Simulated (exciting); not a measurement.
Consider ZnGeO3, space group R-3.

```xyz
10
Lattice="2.5227 1.4565 4.6942 -2.5227 1.4565 4.6942 0.0000 -2.9129 4.6942" Properties=species:S:1:pos:R:3 pbc="T T T"
Ge    0.0000    0.0000   11.8808
Ge    0.0000    0.0000    2.2018
Zn    0.0000    0.0000    8.8950
Zn    0.0000    0.0000    5.1876
O    -1.8654    0.0669    8.1151
O     0.8747   -1.6489    8.1151
O     0.9906    1.5820    8.1151
O    -0.8747    1.6489    5.9675
O     1.8654   -0.0669    5.9675
O    -0.9906   -1.5820    5.9675
```

Absorber: atom 5, with 1 Ge at 1.90 Å, 1 Ge at 1.96 Å, 1 Zn at 2.02 Å and 1 Zn at 2.34 Å (4-fold, site symmetry 1). Method: exciting, all-electron LAPW+lo, LDA, exchange and screened direct term (singlet BSE), 3×3×3 shifted k points, 36 conduction bands, |G+q| up to 3 bohr⁻¹, full RPA screening with nempty = 66, Lorentzian half width 0.45 eV.

Question: What does the O K spectrum look like, and is there a bound core exciton?

Bound core exciton? Undecided on this mesh: the first bright state (over 5 % of the brightest) lies at 0.65 eV from the Kohn–Sham onset and at 0.01 eV from the lowest bare transition of its own mesh; weaker or dark states reach down to 0.01 eV. Maxima (height): 1.5 eV (1.00), 7.3 eV (0.73) and 12.4 eV (0.16).

Energy from the Kohn–Sham onset, core level to the lowest empty state found on the meshes used; Im ε in relative units:

```csv
E (eV),Im ε
-3.0,0.02
-2.5,0.03
-2.0,0.03
-1.5,0.04
-1.0,0.06
-0.5,0.10
0.0,0.17
0.5,0.34
1.0,0.63
1.5,1.00
2.0,0.79
2.5,0.65
3.0,0.53
3.5,0.45
4.0,0.34
4.5,0.29
5.0,0.36
5.5,0.48
6.0,0.55
6.5,0.59
7.0,0.69
7.5,0.72
8.0,0.62
8.5,0.50
9.0,0.40
9.5,0.32
10.0,0.25
10.5,0.18
11.0,0.14
11.5,0.12
12.0,0.14
12.5,0.16
13.0,0.14
13.5,0.12
14.0,0.10
14.5,0.09
15.0,0.10
15.5,0.11
16.0,0.11
16.5,0.09
17.0,0.09
17.5,0.10
18.0,0.11
18.5,0.10
19.0,0.10
19.5,0.09
20.0,0.09
```

With 27 k points the binding energies are rough, and fine structure above the first lines is partly noise of the mesh. Exchange and the short-range direct term aren't converged in the kernel cutoff. The zero comes from the unshifted 3×3×3 ground-state mesh; it is exact only where the band minimum lies on that mesh. The Kohn–Sham onset, 502 eV, is no photon energy: the scale needs a rigid shift. No quasiparticle correction widens the gap or stretches the bands. Vibrations and energy-dependent lifetimes are left out. The structure is a Materials Project entry, computed there, and may be a hypothetical form.

Wall times in the study that this comes from, which may hold more runs than are used here (exciting, LDA, LAPW, ZnGeO3, 10 atoms, k-mesh 3×3×3), all on 2 MPI ranks of Arm Neoverse V1, shared host:

| run | empty bands | runs | wall time |
| --- | --- | --- | --- |
| SCF | – | 2 | 3 to 3.2 min each |
| core-level BSE | 36 | 1 | 29 min |

Each time is that of one step. Some steps read the files of earlier runs, which need not all be listed here.

[Banner, clock and machine lines of the logs are left out without a mark of their own.]

[Logs are printed without paths, hosts, clocks, repeated set-up lines and the standing remarks that a program may print on its own settings, such as how far it seeks lower states.]

[Hosts, paths, dates, database ids (printed as entryN), source tags and the programs' standing remarks are cut or masked in the printed files.]
